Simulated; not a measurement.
# BaZrO3 (Pm-3m): gap on mesh against volume, fitted and tested on a withheld row

System: BaZrO3 (Pm-3m), 3 O, 1 Zr and 1 Ba in the cell. From the study “BaZrO3 (Pm-3m): zone-centre modes under pressure”.

Method: DFT PBE, scalar-relativistic, plane waves, PAW; PAW set soft_1. Settings shared by all rows: cutoff 420 eV. Spin-orbit coupling is left out, which can matter for the heavy elements here. Only the zone centre was solved, so an instability at another wavevector cannot show here.

Each row is one cell with its response, relaxed at fixed volume as far as symmetry leaves anything free; energies are extrapolated to zero smearing, and E0 is that at rest; shape and atoms are relaxed in each cell where symmetry leaves them free.

Computed values, one withheld:

```tsv
volume (Å³/atom)	gap on mesh (eV)
13.597	3.4244
13.899	3.3775
14.201	?
14.503	3.2822
14.805	3.2351
14.956	3.2110
15.107	3.1869
15.41	3.1384
15.712	3.0907
16.014	3.0424
```

Q: Fit the rows given and predict the gap on mesh at volume = 14.201 Å³/atom.

**Law.** While the same band edges bound the gap, it moves smoothly with the deformation; a parabola in u = ln(V/14.956) holds the slope and its change. In symbols, E_g = c0 + c1 u + c2 u², with gap on mesh in eV.

**Fit.** Least squares on 9 rows gives c0 = 3.21086, c1 = -2.37182 and c2 = -1.36274.

```tsv
volume (Å³/atom)	u	computed	fit	computed − fit
13.597	-0.095263	3.4244	3.42444	-0.00004
13.899	-0.073296	3.3775	3.37738	0.00012
14.503	-0.030757	3.2822	3.28252	-0.00032
14.805	-0.010148	3.2351	3.23479	0.00031
14.956	0	3.2110	3.21086	0.00014
15.107	0.010046	3.1869	3.18690	0.00000
15.41	0.029904	3.1384	3.13871	-0.00031
15.712	0.049312	3.0907	3.09059	0.00011
16.014	0.068351	3.0424	3.04238	0.00002
```

The slope at u = 0 is -2.37 eV per unit of ln V, the volume deformation potential of the gap.

**Prediction.** At volume = 14.201 Å³/atom, u = -0.0518, so the law predicts 3.33006 eV. The computed value is 3.3301 eV, within one unit of its last digit of the prediction. The row lies between fitted rows, so this is an interpolation. The miss is of the size of the rounding of the printed values.

Measured cost of this study's runs, whether or not they are used above (PBE, BaZrO3, 5 atoms, cutoff 420 eV), all on 4 threads of Arm Neoverse V2, shared host:

| run | k-mesh | runs | wall time |
| --- | --- | --- | --- |
| cell relaxation | 6×6×6 | 1 | 4.3 s |
| cell relaxation | 8×8×8 | 1 | 2.2 s |
| DFPT phonons and Raman tensors | 8×8×8 | 1 | 2.1 min |
| SCF | 8×8×8 | 9 | 0.95 to 1.1 s each |
| DFPT phonons | 8×8×8 | 9 | 44 to 53 s each |

[Logs are printed without paths, hosts, clocks, repeated set-up lines and the standing remarks that a program may print on its own settings, such as how far it seeks lower states.]

[Hosts, paths, dates, database ids (printed as entryN), source tags and the programs' standing remarks are cut or masked in the printed files.]
